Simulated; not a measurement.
# AlAs (F-43m): modes against uniaxial strain along [110]

Wanted: the shifts of the zone-centre modes of AlAs (F-43m) with strain.

Main program and level: unnamed code; DFT LDA, scalar-relativistic, plane waves, PAW; PAW set soft_1.

## (1) The structure

It takes space group F-43m (No. 216, cubic). Conventional cell: a = 5.661 Å, b = 5.661 Å, c = 5.661 Å, α = 90.00°, β = 90.00°, γ = 90.00°. Al has 4 As at 2.45 Å nearest. As has 4 Al at 2.45 Å nearest. Farther neighbours are not listed.

## (2) Relaxation

Harmonic phonons are second derivatives at a point where the forces vanish, and they are wanted at zero stress, so atoms and cell are relaxed first.

input.yaml

```yaml
crystal:
  lattice:
    - [0.0, 2.8304, 2.8304]
    - [2.8304, 0.0, 2.8304]
    - [2.8304, 2.8304, 0.0]
  atoms:
    - { symbol: Al, position: [0.0, 0.0, 0.0] }
    - { symbol: As, position: [0.75, 0.75, 0.75] }
kpoints:
  mp_grid: { grid: [8, 8, 8] }
hamiltonian:
  xc: lda
  pseudopotentials: { kind: paw, paw: { folder: soft_1 }, xc_functional: pbe }
scf:
  occupations: { method: gaussian, width: 0.02 }
output:
  forces: true
  stress: true
  eigenvalues: true
relax:
  adjacent_minimum: "off"
  f_tol: 0.005
  max_steps: 80
  cell: { stress_tol: 0.05 }
```

Run with:

```
$ dft run input.yaml --threads 4 --pin off --max-ram 10240MiB --backend cpu --events-out ev --progress --plain --runs-dir out
```

Numbers of over 12 decimals in the logs are rounded to 6 here.

The program printed:

```text
Engine: dft, aarch64-unknown-linux-gnu
Pseudopotentials: kind: paw
Pseudopotential: Al, paw, valence charge 3, recommended cutoff 420 eV (normal), soft_1/Al.paw
Pseudopotential: As, paw, valence charge 15, recommended cutoff 420 eV (normal), soft_1/As.paw
Functional definition: SPW92
  exchange = slater_x
  correlation = pw_c
Crystal: 2 atoms, lattice volume = 45.350 Å³
Basis set: ecut = 420 eV, 893 PW (Γ)
Bands: 13, of which v1, the nominal top of the filled ones, is band 9 counted from 1 (8 counted from 0)
Symmetry: 24 space group operations
Space group: F-43m (ITA 216), of the structure as read, at distance tolerance 3.6e-5 Å
k-points: 29 of 512 (time reversal used)
Non-local potential: Al, projectors of the file, l = 0: 2, l = 1: 2, l = 2: 1
Non-local potential: As, projectors of the file, l = 0: 2, l = 1: 2, l = 2: 3, l = 3: 1
PAW form: soft (Blöchl's): semilocal exchange-correlation on the pseudo side does not see the compensation charge
PAW frozen core: Al, regenerated for the run's functional, and the local potential with it (the file was generated under x = pbe(κ = 0.804, μ = 0.219515), c = pbe(β = 0.066725))
PAW frozen core: As, regenerated for the run's functional, and the local potential with it (the file was generated under x = pbe(κ = 0.804, μ = 0.219515), c = pbe(β = 0.066725))
PAW one-centre angular grid: Al, 110 points (default); XC on 64 Gauss nodes
PAW one-centre angular grid: As, 590 points (default); XC on 64 Gauss nodes
Initial density: superposition of atomic densities (chi_scale 0.1, normalization cell, long waves kept (reshape's long-wave potential 0.00 eV rms))
Initial wavefunctions: pseudopotential atomic-orbital guess
Functional: x = slater, c = lda
SCF iter   1: F=—  HF=-5287.747978 eV  |F-HF|=—  |Δ(HF+E_count)|=         —  Δρ=3.72e-2  dr2=7.57e-1  ethr=3.10e-3  ⟨swp⟩=5.8  Hψ=2323  notcnv=0
preconditioner: auto → none  [insulator: Δε(μ)=1.907 eV  Ē_g=10.126 eV  σ=0.020 eV  W_gap=1.00  n_scr=14 (ndim 8)  ℏωp=15.6 eV  f_vac=0.000  D(μ)=0.00/eV (n_scr^D=0)  ε∞_Penn≈3.4]
SCF iter   2: F=—  HF=-5287.519507 eV  |F-HF|=—  |Δ(HF+E_count)|=   2.28e-1  Δρ=1.57e-2  dr2=8.33e-2  ethr=3.10e-3  ⟨swp⟩=2.1  Hψ=759  notcnv=0
SCF iter   3: F=—  HF=-5287.494717 eV  |F-HF|=—  |Δ(HF+E_count)|=   2.48e-2  Δρ=4.28e-3  dr2=8.68e-3  ethr=4.63e-4  ⟨swp⟩=2.7  Hψ=737  notcnv=0
SCF iter   4: F=—  HF=-5287.491156 eV  |F-HF|=—  |Δ(HF+E_count)|=   3.56e-3  Δρ=8.94e-4  dr2=2.05e-4  ethr=4.82e-5  ⟨swp⟩=2.1  Hψ=749  notcnv=0
SCF iter   5: F=—  HF=-5287.491112 eV  |F-HF|=—  |Δ(HF+E_count)|=   4.37e-5  Δρ=1.74e-4  dr2=5.22e-6  ethr=1.14e-6  ⟨swp⟩=2.5  Hψ=525  notcnv=0
SCF iter   6: F=—  HF=-5287.491113 eV  |F-HF|=—  |Δ(HF+E_count)|=   6.33e-7  Δρ=2.08e-5  dr2=7.00e-8  ethr=5.56e-10  ⟨swp⟩=3.4  Hψ=1502  notcnv=0
SCF iter   7: F=-5287.491113 eV  HF=-5287.491113 eV  |F-HF|=5.04e-10  |Δ(HF+E_count)|=   2.14e-8  Δρ=9.30e-7  dr2=2.89e-10  ethr=3.89e-10  ⟨swp⟩=5.0  Hψ=1736  notcnv=0
SCF 1 converged in 7 iterations: F = -5287.491113 eV  dr2 = 2.89e-10
  greatest PAW one-centre occupation: 0.999 electrons in one spin orbital (limit 2), on the As atom at site 1 (counted from 0), in its partial waves of l = 2
relax step   1: F+E_penalty+E_count = -5287.49111308 eV  Δ(F+E_penalty+E_count) = +0.000e0 eV  max|allowed force component| = 8.587e-17 eV/Å  Δτ_max = 0.0000 Å  P = -1.235 GPa  Ω = 45.350 Å³  (7 SCF iters, dr2 threshold 1.00e-7 eV, accepted)
Crystal: 2 atoms, lattice volume = 44.688 Å³
Initial density: handed on by an earlier stage of this run
Initial wavefunctions: those handed on with the density
iter 1 solved again at ethr=2.16e-6 eV; its pass at ethr=3.10e-3 eV (dr2=3.89e-4 eV) is discarded
SCF iter   1: F=—  HF=-5287.494264 eV  |F-HF|=—  |Δ(HF+E_count)|=         —  Δρ=7.22e-4  dr2=3.60e-4  ethr=2.16e-6  ⟨swp⟩=2.0  Hψ=2613  notcnv=0
preconditioner: auto → none  [insulator: Δε(μ)=1.339 eV  Ē_g=9.945 eV  σ=0.020 eV  W_gap=1.00  n_scr=14 (ndim 8)  ℏωp=15.7 eV  f_vac=0.001  D(μ)=0.00/eV (n_scr^D=0)  ε∞_Penn≈3.5]
SCF iter   2: F=—  HF=-5287.494135 eV  |F-HF|=—  |Δ(HF+E_count)|=   1.28e-4  Δρ=2.80e-4  dr2=3.77e-5  ethr=2.00e-6  ⟨swp⟩=2.2  Hψ=466  notcnv=0
SCF iter   3: F=—  HF=-5287.494120 eV  |F-HF|=—  |Δ(HF+E_count)|=   1.56e-5  Δρ=6.77e-5  dr2=3.29e-6  ethr=2.10e-7  ⟨swp⟩=2.4  Hψ=633  notcnv=0
SCF iter   4: F=-5287.494118 eV  HF=-5287.494118 eV  |F-HF|=3.56e-8  |Δ(HF+E_count)|=   1.78e-6  Δρ=2.07e-5  dr2=1.17e-7  ethr=1.11e-9  ⟨swp⟩=3.3  Hψ=1631  notcnv=0
SCF 2 converged in 4 iterations: F = -5287.494118 eV  dr2 = 1.17e-7
relax step   2: F+E_penalty+E_count = -5287.49411789 eV  Δ(F+E_penalty+E_count) = -3.005e-3 eV  max|allowed force component| = 4.246e-17 eV/Å  Δτ_max = 0.0000 Å  P = -0.166 GPa  Ω = 44.688 Å³  energy of the carried Pulay correction = +8.259e-5 eV  (4 SCF iters, dr2 threshold 2.00e-7 eV, accepted)
Crystal: 2 atoms, lattice volume = 44.587 Å³
iter 1 solved again at ethr=5.23e-8 eV; its pass at ethr=3.10e-3 eV (dr2=9.42e-6 eV) is discarded
SCF iter   1: F=—  HF=-5287.494185 eV  |F-HF|=—  |Δ(HF+E_count)|=         —  Δρ=1.16e-4  dr2=8.81e-6  ethr=5.23e-8  ⟨swp⟩=2.1  Hψ=2532  notcnv=0
preconditioner: auto → none  [insulator: Δε(μ)=1.325 eV  Ē_g=9.953 eV  σ=0.020 eV  W_gap=1.00  n_scr=14 (ndim 8)  ℏωp=15.7 eV  f_vac=0.001  D(μ)=0.00/eV (n_scr^D=0)  ε∞_Penn≈3.5]
SCF iter   2: F=—  HF=-5287.494182 eV  |F-HF|=—  |Δ(HF+E_count)|=   3.00e-6  Δρ=4.90e-5  dr2=1.06e-6  ethr=4.90e-8  ⟨swp⟩=2.4  Hψ=476  notcnv=0
SCF iter   3: F=—  HF=-5287.494182 eV  |F-HF|=—  |Δ(HF+E_count)|=   3.78e-7  Δρ=1.20e-5  dr2=1.03e-7  ethr=5.90e-9  ⟨swp⟩=2.3  Hψ=623  notcnv=0
SCF iter   4: F=-5287.494182 eV  HF=-5287.494182 eV  |F-HF|=5.56e-10  |Δ(HF+E_count)|=   5.57e-8  Δρ=3.53e-6  dr2=3.12e-9  ethr=3.82e-10  ⟨swp⟩=4.0  Hψ=1197  notcnv=0
SCF 3 converged in 4 iterations: F = -5287.494182 eV  dr2 = 3.12e-9
relax step   3: F+E_penalty+E_count = -5287.49418157 eV  Δ(F+E_penalty+E_count) = -6.368e-5 eV  max|allowed force component| = 3.448e-17 eV/Å  Δτ_max = 0.0000 Å  P = +0.005 GPa  Ω = 44.587 Å³  energy of the carried Pulay correction = +9.530e-5 eV  (4 SCF iters, dr2 threshold 6.88e-8 eV, accepted)
Initial wavefunctions: pseudopotential atomic-orbital guess (no wavefunctions were taken with the density)
iter 1 solved again at ethr=1.41e-7 eV; its pass at ethr=3.10e-3 eV (dr2=2.54e-5 eV) is discarded
SCF iter   1: F=—  HF=-5287.494093 eV  |F-HF|=—  |Δ(HF+E_count)|=         —  Δρ=1.09e-5  dr2=1.50e-8  ethr=1.41e-7  ⟨swp⟩=2.9  Hψ=3340  notcnv=0
preconditioner: auto → none  [insulator: Δε(μ)=1.324 eV  Ē_g=9.952 eV  σ=0.020 eV  W_gap=1.00  n_scr=14 (ndim 8)  ℏωp=15.7 eV  f_vac=0.001  D(μ)=0.00/eV (n_scr^D=0)  ε∞_Penn≈3.5]
SCF iter   2: F=—  HF=-5287.494093 eV  |F-HF|=—  |Δ(HF+E_count)|=   2.13e-7  Δρ=5.80e-6  dr2=5.10e-9  ethr=8.31e-11  ⟨swp⟩=2.2  Hψ=633  notcnv=0
SCF iter   3: F=—  HF=-5287.494093 eV  |F-HF|=—  |Δ(HF+E_count)|=   1.42e-9  Δρ=1.49e-6  dr2=5.75e-10  ethr=2.83e-11  ⟨swp⟩=2.0  Hψ=492  notcnv=0
SCF iter   4: F=-5287.494093 eV  HF=-5287.494093 eV  |F-HF|=1.82e-11  |Δ(HF+E_count)|=  1.02e-10  Δρ=3.94e-7  dr2=1.43e-11  ethr=1.00e-12  ⟨swp⟩=4.3  Hψ=1776  notcnv=0
SCF 4 converged in 4 iterations: F = -5287.494093 eV  dr2 = 1.43e-11
relax step   4: F+E_penalty+E_count = -5287.49409272 eV  Δ(F+E_penalty+E_count) = +8.886e-5 eV  max|allowed force component| = 2.761e-17 eV/Å  Δτ_max = 0.0000 Å  P = +0.002 GPa  Ω = 44.587 Å³  stress off target by 1.91e-3 GPa  SCF on the basis re-selected at this cell (its energy is not comparable with the rows above)  (4 SCF iters)
basis re-selected at this cell: Δ(F+E_penalty+E_count) = +8.886e-5 eV, ΔP = -0.003 GPa vs the last step (what re-selecting the basis moved, of the pressure what is left beyond the Pulay correction that the steps carried, after the strain that the cell walked since its last selection, with what the two solves' SCF thresholds leave and, on support functions, any second-order correction that the steps lacked; it is no m [...]
SCF converged after 4 iterations
Free energy (F): -5287.494093 eV
Harris-Foulkes:  -5287.494093 eV  (|F-HF|=1.82e-11)
Internal energy: -5287.494093 eV  (E = F + TS)
E sigma→0 (E₀):  -5287.494093 eV
Fermi energy:    6.707099 eV
--- Per-component energies (eV) ---
  E_band       = -274.265823
  E_kinetic    = 121.813556
  E_local      = -2373.729182  (includes V_loc(G=0)·N_el)
  E_nonlocal   = -378.880893
  E_hartree    = 1291.380282
  E_xc         = -107.992280
  E_vxc        = -103.983246  (∫ρ·V_xc dr)
  E_paw        = -2377.620210  (= ΣΔE_a)
  E_vpaw       = -122.246685  (= ΣTr[D̂ρ^β])
  E_aug_tail   = -0.000017  (compensation charges beyond the density's cutoff)
  E_ewald      = -1464.596295
  E_core_change = 2.130946  (= ΣΔE_core)
  E_smearing   = -0.000000  (= −TS)
  E_closure    = -0.000000  (closes the sum)
  Σ components = -5287.494093   (vs F -5287.494093, Δ=0.00e0)
--- Forces (eV/Å), atoms counted from 1 ---
  atom   1  Al    -0.00000000     0.00000000     0.00000000
  atom   2  As     0.00000000     0.00000000     0.00000000
  max |Σ_I F_I| component: 5.58e-17 eV/Å
--- Stress (GPa, compression-positive) ---
        0.001912       0.000000       0.000000
        0.000000       0.001912       0.000000
        0.000000       0.000000       0.001912
  P = ⅓ Tr σ = 0.0019 GPa (0.019 kbar)
--- Band table (eV; the first three rows and the last of 29) ---
  k-point 0: bands = [... 5 lower, -5.9580, 6.0452, 6.0452, 6.0452, 8.0291, 10.3419, 10.3419, 10.3419]
  k-point 1: bands = [... 5 lower, -5.8029, 4.5865, 5.8826, 5.8826, 8.7979, 10.6260, 10.6260, 10.7304]
  k-point 2: bands = [... 5 lower, -5.3724, 2.6026, 5.5623, 5.5623, 8.6131, 10.9623, 10.9623, 12.4703]
  k-point 28: bands = [... 5 lower, -3.9273, 0.9120, 2.7924, 3.1611, 10.3065, 11.7059, 11.7313, 12.0531]
--- Relaxed structure (3 steps of the walk, 3 accepted, 1 SCFs on fresh bases) ---
  F+E_penalty+E_count = -5287.49409272 eV   max|allowed force component| = 2.761e-17 eV/Å   (the final SCF, on the basis selected at the relaxed cell)
  cell:  # Å, volume = 44.5866 Å³
    - [0, 2.814437, 2.814437]
    - [2.814437, 0, 2.814437]
    - [2.814437, 2.814437, 0]
  atoms:
    - { symbol: Al, position: [0, 0, 0] }
    - { symbol: As, position: [0.750000, 0.750000, 0.750000] }
```

It took 2 s on 4 threads of Arm Neoverse V2, shared host; peak memory 0.32 GiB.

The steps of the relaxation:

| step | energy less that of the first step (eV) | largest force component (eV/Å) | pressure (GPa) | volume (Å³) |
| --- | --- | --- | --- | --- |
| 1 | 0.0000 | 0.0000 | -1.23 | 45.35 |
| 2 | -0.0030 | 0.0000 | -0.17 | 44.69 |
| 3 | -0.0031 | 0.0000 | 0.00 | 44.59 |
| 4* | -0.0030 | 0.0000 | 0.00 | 44.59 |

Relaxation steps marked * repeat the geometry before them on a plane-wave basis chosen anew for their cell, so energy and pressure can jump there.

The run keeps the 24 symmetry operations that it works with, so distortions that break them were not tested.

| conventional cell, symmetrised | before | after | change |
| --- | --- | --- | --- |
| a (Å) | 5.661 | 5.629 | -0.6 % |
| b (Å) | 5.661 | 5.629 | -0.6 % |
| c (Å) | 5.661 | 5.629 | -0.6 % |
| volume (Å³/atom) | 22.67 | 22.29 | -1.7 % |

The relaxed structure:

```cif
data_structure
_symmetry_space_group_name_H-M 'P 1'
_symmetry_Int_Tables_number 1
_cell_length_a 3.9802
_cell_length_b 3.9802
_cell_length_c 3.9802
_cell_angle_alpha 60.000
_cell_angle_beta 60.000
_cell_angle_gamma 60.000
_cell_volume 44.59
loop_
_atom_site_label
_atom_site_type_symbol
_atom_site_fract_x
_atom_site_fract_y
_atom_site_fract_z
_atom_site_occupancy
Al1 Al 0.00000 0.00000 0.00000 1
As2 As 0.75000 0.75000 0.75000 1
```

This step gave:

| Item | Value |
| --- | --- |
| pressure | 0.001912 GPa |
| gap on the k-mesh | 1.324 eV |
| volume per atom | 22.29 Å³ |

In this step the volume went from 22.67 to 22.29 Å³/atom.

## (3) Tight relaxation

A first tight relaxation and response on 8×8×8 k points, not shown, drew a warning on the mesh, so the tight relaxation is repeated on 12×12×12 points.

input.yaml

```yaml
crystal:
  lattice:
    - [0.0, 2.8144367126, 2.8144367126]
    - [2.8144367126, 0.0, 2.8144367126]
    - [2.8144367126, 2.8144367126, 0.0]
  atoms:
    - { symbol: Al, position: [0.0, 0.0, 0.0] }
    - { symbol: As, position: [0.75, 0.75, 0.75] }
kpoints:
  mp_grid: { grid: [12, 12, 12] }
hamiltonian:
  xc: lda
  pseudopotentials: { kind: paw, paw: { folder: soft_1 }, xc_functional: pbe }
scf:
  occupations: { method: fixed }
output:
  forces: true
  stress: true
  eigenvalues: true
  write_density: true
  write_potential: true
  elf: true
  volumetric_format: npy
relax:
  adjacent_minimum: "off"
  f_tol: 0.001
  max_steps: 60
  cell: { stress_tol: 0.01 }
```

The program printed:

```text
[...]
Crystal: 2 atoms, lattice volume = 44.587 Å³
Basis set: ecut = 420 eV, 893 PW (Γ)
Bands: 13, of which v1, the nominal top of the filled ones, is band 9 counted from 1 (8 counted from 0)
Symmetry: 24 space group operations
[...]
k-points: 72 of 1728 (time reversal used)
[...]
k-point 71: bands = [... 5 lower, -3.9289, 0.9115, 2.7916, 3.1605, 10.3060, 11.7052, 11.7311, 12.0528]
--- Relaxed structure (1 steps of the walk, 1 accepted, 1 SCFs on fresh bases) ---
[...]
cell:  # Å, volume = 44.5866 Å³
    - [0.0, 2.8144367126, 2.8144367126]
    - [2.8144367126, 0.0, 2.8144367126]
    - [2.8144367126, 2.8144367126, 0.0]
  atoms:
    - { symbol: Al, position: [0.0, 0.0, 0.0] }
    - { symbol: As, position: [0.750000, 0.750000, 0.750000] }
[key lines of the parts left out:]
SCF converged after 5 iterations
Free energy (F): -5287.495888 eV
Fermi energy:    6.043989 eV
P = ⅓ Tr σ = 0.0041 GPa (0.041 kbar)
```

Run time: 2.5 s. Hardware: 4 threads; peak memory 0.36 GiB.

Little changed from the start: no atom moved by 0.005 Å and no cell edge by 0.1 %.

This step gave:

* pressure: 0.004054 GPa
* gap on the k-mesh: 1.325 eV

Electrostatic potential energy in the ac plane of a cell with a along [110], b along [-110] and c along [001] of the cube at fractional y = 0.000, with atoms of Al and As within 0.2 Å of it. With pseudopotentials it is smooth inside the atoms' cores, unlike the true potential.

Ten even steps from '0' (-10 eV) to '9' (21 eV), each cell a mean:
```
7104565520471045655204
0025566541000255665410
2345666654323456666543
5556666665555566666655
6666666666666666666666
6666666666666666666666
6666666666666666666666
6666555566666665555666
6654211456666542114566
6651021045666510210456
5540598025555405980255
4430598124444305981244
0231031033102310310331
2013211330120132113301
9204555420792045554207
```
Columns run along a (8.0 Å; values clipped at the 3rd and 97th percentile), rows up along c (5.6 Å), edges of the conventional cell, whose origin can differ from the input's. Atoms in or near the plane, at fractional coordinates: Al at (0.50, 0.00), Al at (0.00, 0.00), As at (0.75, 0.25), As at (0.25, 0.25).

ELF in the ac plane of a cell with a along [110], b along [-110] and c along [001] of the cube at fractional y = 0.000, with atoms of Al and As within 0.2 Å of it. It is the smooth field of the valence electrons, not physical close to the nuclei.

Values, 8 rows by 16 columns, each cell a mean:
```
0.13 0.21 0.33 0.26 0.24 0.32 0.28 0.13 0.13 0.21 0.33 0.26 0.24 0.32 0.28 0.13
0.35 0.26 0.12 0.04 0.03 0.08 0.21 0.33 0.35 0.26 0.12 0.04 0.03 0.08 0.21 0.33
0.12 0.08 0.04 0.04 0.04 0.04 0.07 0.11 0.12 0.08 0.04 0.04 0.04 0.04 0.07 0.11
0.02 0.04 0.14 0.30 0.34 0.20 0.06 0.03 0.02 0.04 0.14 0.30 0.34 0.20 0.06 0.03
0.04 0.22 0.51 0.62 0.63 0.57 0.32 0.08 0.04 0.22 0.51 0.62 0.63 0.57 0.32 0.08
0.23 0.55 0.61 0.30 0.21 0.54 0.61 0.32 0.23 0.55 0.61 0.30 0.21 0.54 0.61 0.32
0.44 0.82 0.77 0.43 0.33 0.68 0.84 0.59 0.44 0.82 0.77 0.43 0.33 0.68 0.84 0.59
0.20 0.59 0.81 0.69 0.66 0.78 0.74 0.23 0.20 0.59 0.81 0.69 0.66 0.78 0.74 0.23
```
Columns run along a (8.0 Å), rows up along c (5.6 Å), edges of the conventional cell, whose origin can differ from the input's. Atoms in or near the plane, at fractional coordinates: Al at (0.50, 0.00), Al at (0.00, 0.00), As at (0.75, 0.25), As at (0.25, 0.25).

Valence density in the ac plane of a cell with a along [110], b along [-110] and c along [001] of the cube at fractional y = 0.000, with atoms of Al and As within 0.2 Å of it. It is the smooth field of the valence electrons, not physical close to the nuclei.

Ten steps, logarithmic in the rise over the least value, from '_' (0 e/Å³) to '@' (29 e/Å³), each cell a mean:
```
____________________________________________
____________________________________________
____________________________________________
____________________________________________
____________________________________________
____________________________________________
____________________________________________
__________....__________________....________
______....::::..____________....::::..______
____....--++++::..________....--++++::..____
____..::##@@%%==....______..::##@@%%==....__
__....--##@@%%==::..____....--##@@%%==::..__
__....::==**++--::....__....::==**++--::....
__......::::::::....____......::::::::....__
____..............________..............____
```
Columns run along a (8.0 Å), rows up along c (5.6 Å), edges of the conventional cell, whose origin can differ from the input's. Atoms in or near the plane, at fractional coordinates: Al at (0.50, 0.00), Al at (0.00, 0.00), As at (0.75, 0.25), As at (0.25, 0.25).

The forces vanish by symmetry and the pressure is 0.004 GPa, within the tolerances set. The cell now holds 22.29 Å³/atom.

(Part 1 of 3 ends here.)

[Logs are printed without paths, hosts, clocks, repeated set-up lines and the standing remarks that a program may print on its own settings, such as how far it seeks lower states.]

[Hosts, paths, dates, database ids (printed as entryN), source tags and the programs' standing remarks are cut or masked in the printed files.]
